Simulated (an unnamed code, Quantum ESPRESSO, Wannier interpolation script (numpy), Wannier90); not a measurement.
# Do two codes agree on the Hall response of LiPd?, part 2 of 2

The same cell of LiPd goes through two programs. Which numbers are robust?

unnamed code, and Quantum ESPRESSO with Wannier90; PBE, plane waves, spinors with spin–orbit coupling; Wannier interpolation.

So far. Step 4 (Berry-phase sums): On the meshes from coarse to fine the spin Hall component z:xy at 300 K reads 759, 798 and 782 (hbar/e) S/cm. The last step changes it by about 2 %, so at the Fermi energy the sum has settled for this model. Step 5 (SCF on spinors, Quantum ESPRESSO): The run, held to time reversal, converged; its Fermi energy lies at 12.04 eV on this program's zero.

In doubt: a PseudoDojo file used here is known to give poor structures and forces (step 9), which bears on pressures, cells, forces and phonons.

### Step 9. Interpolation on dense meshes

Level of this step: Wannier interpolation of PBE plane-wave DFT on spinors with spin-orbit coupling, PseudoDojo norm-conserving fully relativistic potentials; rigid bands, intrinsic parts (Wannier interpolation script (numpy)).

The same sums are made on Wannier90's model.

A script takes Wannier90's subspace and gauge as they are, with no iterations of its own, and reads the exact spin matrices. Pairs of states closer than 0.02 eV are damped in the spin and orbital sums (the key broadening serves the optics alone). Meshes are rounded to multiples of the Wannier mesh, and the results are averaged over the point group, which imposes its zeros and equalities. 

berry.in reads:

```
seed = w
model = wannier90
reduce_mesh = true
fermi_energy = 12.04369
temperature = 300
threads = 2
electrons = 11
meshes = 30 30 20  66 66 44  102 102 68
outer_window = 5.77 48.82
frozen_window = 5.77 15.04
broadening = 0.05
plane = -0.0 -0.5 -0.5  0 1 0  0 0 1
plane_points = 61
node_window = 0.2
node_mesh = 14
```

On the command line:

```console
> python berry.py berry.in
```

The program printed:

```text
Wannier interpolation of Berry-phase quantities

 bands 54, functions 26, k-points 144 (6 6 4), neighbours 8
 states in the outer window: 42 to 52; frozen: 10 to 14
 subspace: Omega_I = 20.8373 A^2 [...]; least singular value of the projections 1.63e-01; [...]; share on the trial orbitals 0.9858
 total spread 35.6502 A^2
   n      centre (A)                     spread (A^2)
   1    0.0000    0.0000    0.0000     1.6848
   2    0.0000    0.0000    0.0000     1.6848
   3    0.0000    0.0000    0.0000     1.3522
   4    0.0000    0.0000    0.0000     1.3522
   5    0.0000    0.0481    0.0000     1.2422
   6    0.0000    0.0481    0.0000     1.2422
[...]
sums are averaged over 24 operations of the point group (12 with time reversal)
 Fermi level of the model for 11 electrons at 300 K: 11.8972 eV (-146 meV from the typed one)
 model ready after 7 s

 anomalous Hall conductivity at the Fermi level (S/cm)
   mesh            T = 0: yz          zx          xy    |  T: yz          zx          xy       seconds   points summed
   30   30   20          0.0         0.0         0.0  |         0.0         0.0         0.0      11.5     18000
   66   66   44          0.0         0.0         0.0  |         0.0         0.0         0.0       8.6     13824
  102  102   68          0.0         0.0         0.0  |         0.0         0.0         0.0      27.3     42768
 mesh 30 30 20: spin Hall z:xy x:yz y:zx     763.6     434.4      26.0; orbital   -1787.0    -296.5   -1056.2; Nernst   0.000   0.000   0.000
 mesh 66 66 44: spin Hall z:xy x:yz y:zx     832.4     355.6      23.2; orbital   -1976.5    -294.7   -1113.3; Nernst   0.000   0.000   0.000
 mesh 102 102 68: spin Hall z:xy x:yz y:zx     804.7     379.1      23.5; orbital   -1953.1    -296.8   -1106.3; Nernst   0.000   0.000   0.000
 largest part removed by the averaging on the shifted mesh 30 30 20 (noise of model and mesh): ahc 7, shc 48, ohc 36

 at the Fermi level, T = 300 K: states below 11.000, density of states 0.716 /eV a cell
[...]
plasma energies xx yy zz (eV):    7.045    7.045    3.449
[...]
spin Hall conductivity ((hbar/e) S/cm); rows current, columns field
   x         0.0        0.0        0.0
             0.0        0.0      379.1
             0.0      -23.5        0.0
   y         0.0        0.0     -379.1
             0.0        0.0        0.0
            23.5        0.0        0.0
   z         0.0      804.7        0.0
          -804.7        0.0        0.0
             0.0        0.0        0.0
 orbital (atom-centred) Hall conductivity ((hbar/e) S/cm); rows current, columns field
   x         0.0        0.0        0.0
             0.0        0.0     -296.8
             0.0     1106.3        0.0
   y         0.0        0.0      296.8
             0.0        0.0        0.0
         -1106.3        0.0        0.0
   z         0.0    -1953.1        0.0
          1953.1        0.0        0.0
             0.0        0.0        0.0
[...]
curvature map on 61 x 61 points: largest |Omega| x y z (A^2)        7.0        0.0        0.0

 touching points of neighbouring bands within 0.2 eV: 7 found (1 s; the search isn't exhaustive)
    k (fractional)              lower band  E-EF (eV)  Chern number
   0.4554   0.0000   0.5000        9      -0.032 line or unresolved
   0.0000   0.4554  -0.5000        9      -0.032 line or unresolved
   0.4334  -0.4334   0.5000        9      -0.108 line or unresolved
  -0.4730   0.4730   0.5000        9       0.008 line or unresolved
   0.4730  -0.4730   0.5000        9       0.008 line or unresolved
  -0.2107   0.2107  -0.5000       13      -0.044 line or unresolved
   0.2107  -0.2107   0.5000       13      -0.044 line or unresolved

 done after 59 s
```

Run time: 59 s. Hardware: 2 threads of Arm Neoverse V1, shared host; peak memory 0.39 GiB.

Counting electrons on the dense mesh moves the Fermi energy by -146 meV from the typed one; the mesh and smearing of the self-consistent run and the miss of the model all enter. All sums of the script use the moved value.

The model follows the run's bands within 1.5 eV of the Fermi energy to 8.2 meV r.m.s. and 36 meV at worst, inside the 50 and 400 meV that were set as limits.

On the meshes from coarse to fine the spin Hall component z:xy at 300 K reads 764, 832 and 805 (hbar/e) S/cm. The last step changes it by about 3 %.

### Step 10. The two chains compared

Potentials: PAW in the unnamed code, norm-conserving in Quantum ESPRESSO. Cutoffs 420 and 952.4 eV, self-consistent meshes 9×9×5 and 9×9×5, smearing 0.05 and 0.05 eV.

```tsv
quantity	unnamed code	Quantum ESPRESSO
spin Hall conductivity ((hbar/e) S/cm)	782	805
miss along the path near the Fermi energy, r.m.s. (eV)	0.006687	0.0082
```

The runs together, line x:yz. The spin Hall conductivity, x:yz by shift of the Fermi energy, zero at the neutral filling; values in (hbar/e) S/cm:

```tsv
shift of the Fermi energy (eV)	unnamed code	Quantum ESPRESSO
-1.50	-502	-562
-1.40	-537	-585
-1.30	-7.6	-34
-1.20	73.8	43
-1.10	-21.1	-42.6
-1.00	9.1	-18.8
-0.90	78.1	46.4
-0.80	150	117
-0.65	255	230
-0.55	311	295
-0.45	358	345
-0.35	397	393
-0.25	421	417
-0.15	410	408
-0.05	410	410
0.00	391	379
0.05	395	378
0.15	380	371
0.25	391	379
0.35	383	372
0.45	388	383
0.55	391	376
0.65	405	395
0.80	420	415
0.90	425	417
1.00	444	444
1.10	453	448
1.20	487	498
1.30	548	554
1.40	626	664
1.50	736	774
```

### Step 11. By hand

The volume an atom is 13.70 Å³, and its cube root, d = 2.39 Å, serves as a length scale. One conductance quantum over that length gives (e²/h)/d = 3.874×10⁻⁵ S / 2.39×10⁻⁸ cm = 1621 S/cm. The computed 805 (ħ/e) × S/cm is 0.50 of that. For a sample with a resistivity of 50 μΩ cm (σ = 2×10⁴ S/cm, a value assumed for the example) the spin Hall angle, θ = (2e/ħ) σ_s/σ, would be 2 × 805/20000 = 8.1 %; authors who leave out the factor 2 quote half of that.

### Step 12. Outcome

| Property | Result |
| --- | --- |
| spin Hall conductivity, the unnamed code | 782 (hbar/e) S/cm |
| spin Hall conductivity, Quantum ESPRESSO | 805 (hbar/e) S/cm |

**Reading.** The spin Hall conductivities, 782 and 805, differ by 2.9 % of the larger, which lies inside the last mesh step of the sums (28), so no difference between the programs is shown. Over the scan the two curves (x:yz) lie furthest apart at a shift of -1.50 eV (-502 against -562), which is 7.7 % of the larger curve's peak. Both models are summed by one script on like meshes, so this tests the states and the Wannier functions, not the sum. The spin operators differ too: projected for the unnamed code, exact for Quantum ESPRESSO. The orbital Hall values in the logs, -221 and -1953, rest on different operators (the key l_leaves_out is set in one alone) and can't be compared. Only the intrinsic part is computed; wherever there are carriers, scattering adds side-jump and skew parts of either sign.

[Logs and program files are shortened in this print: banners, set-up blocks, solver, clock and traceback lines can be left out without a mark of their own.]

[Logs are printed without paths, hosts, clocks, repeated set-up lines and the standing remarks that a program may print on its own settings, such as how far it seeks lower states.]

[Hosts, paths, dates, database ids (printed as entryN), source tags and the programs' standing remarks are cut or masked in the printed files.]

[Where a cell is said to come from a database of computed structures, the database is the Materials Project.]

[Lattice constants of own cells that a recipe calls measured were typed without a cited source.]

[This study's Quantum ESPRESSO runs used version 7.5.]
